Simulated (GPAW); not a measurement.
The Al K edge of atom 1 in Al4C3 (R-3m), with 1 C at 1.90 Å and 3 C at 2.17 Å (distorted tetrahedral, site symmetry 3m), was computed in 2 ways: full core hole (charged cell) and no core hole. Program and functional: GPAW, LDA, Gaussian full width 0.9 eV up to 4 eV, rising linearly to 3.5 eV at 25 eV; cells of 7 and 28 atoms (the run without a hole in the smaller).

Each run is counted from its own lowest empty level or Fermi level and scaled to a mean of 1 over its first 20 eV.

```tsv
E (eV)	run 1	run 2
-2.0	0.00	0.00
-1.5	0.00	0.00
-1.0	0.00	0.00
-0.5	0.02	0.03
0.0	0.08	0.21
0.5	0.22	0.62
1.0	0.38	0.93
1.5	0.34	1.06
2.0	0.50	1.17
2.5	0.64	1.30
3.0	0.69	1.08
3.5	0.70	1.29
4.0	0.77	1.44
4.5	0.88	1.61
5.0	1.12	1.85
5.5	1.35	1.44
6.0	1.16	1.09
6.5	1.08	1.16
7.0	1.21	1.29
7.5	1.28	1.27
8.0	1.24	1.17
8.5	1.20	1.09
9.0	1.21	1.07
9.5	1.27	1.07
10.0	1.37	1.03
10.5	1.41	0.94
11.0	1.35	0.83
11.5	1.22	0.73
12.0	1.08	0.67
12.5	0.96	0.68
13.0	0.90	0.73
13.5	0.87	0.80
14.0	0.89	0.86
14.5	0.95	0.92
15.0	1.04	0.96
15.5	1.13	0.98
16.0	1.19	0.97
16.5	1.20	0.92
17.0	1.18	0.87
17.5	1.14	0.81
18.0	1.10	0.75
18.5	1.07	0.71
19.0	1.04	0.66
19.5	1.02	0.63
20.0	1.00	0.60
20.5	0.98	0.58
21.0	0.95	0.57
21.5	0.93	0.57
22.0	0.91	0.58
22.5	0.89	0.59
23.0	0.87	0.60
23.5	0.84	0.60
24.0	0.82	0.60
24.5	0.79	0.59
25.0	0.76	0.57
25.5	0.74	0.56
26.0	0.71	0.54
26.5	0.68	0.53
27.0	0.65	0.51
27.5	0.62	0.50
28.0	0.60	0.49
```

The database entry behind the starting cell is an old determination (1934), so it need not match the best structure at ambient conditions.

**Question.** Which run is which?

Run 1: no core hole (area from −2 to 6 eV 4.2, main maxima 1.1 eV (0.39), 5.5 eV (1.35), 7.5 eV (1.28), 10.5 eV (1.41) and 16.4 eV (1.20)). Run 2: full core hole (charged cell) (area from −2 to 6 eV 7.3, main maxima 2.4 eV (1.30), 5.0 eV (1.85), 7.2 eV (1.30) and 15.5 eV (0.98)). With each curve scaled to its own mean, the area from −2 to 6 eV with the hole is 7.3 against 4.2, and the centre of weight from −1 to 20 eV moves by -1.8 eV: the hole pulls the absorber's empty states down.

What the underlying runs cost (GPAW, LDA, Al4C3, cutoff 430 eV), all on 4 MPI ranks of Arm Neoverse V2, shared host:

| run | atoms | k-mesh | spectrum's k-mesh | empty bands | core hole | wall time |
| --- | --- | --- | --- | --- | --- | --- |
| SCF | 7 | 9×9×9 | – | – | – | 2.3 min |
| core-level spectrum | 7 | 9×9×9 | 6×6×6 | 51 | – | 4 min |
| core-level spectrum | 28 | 3×3×3 | 3×3×3 | 192 | FCH | 4.3 min |

[Banner, clock and machine lines of the logs are left out without a mark of their own.]

[Logs are printed without paths, hosts, clocks, repeated set-up lines and the standing remarks that a program may print on its own settings, such as how far it seeks lower states.]

[Hosts, paths, dates, database ids (printed as entryN), source tags and the programs' standing remarks are cut or masked in the printed files.]

[Lists of maxima count a maximum above −3 eV only where it reaches 4 % of the highest in the window and stands out from its surroundings by 2 % of it (1.5 % where it reaches 55 %); shoulders and weaker maxima are passed over, and of the rest the first, up to two pre-edge ones and the few strongest are named.]
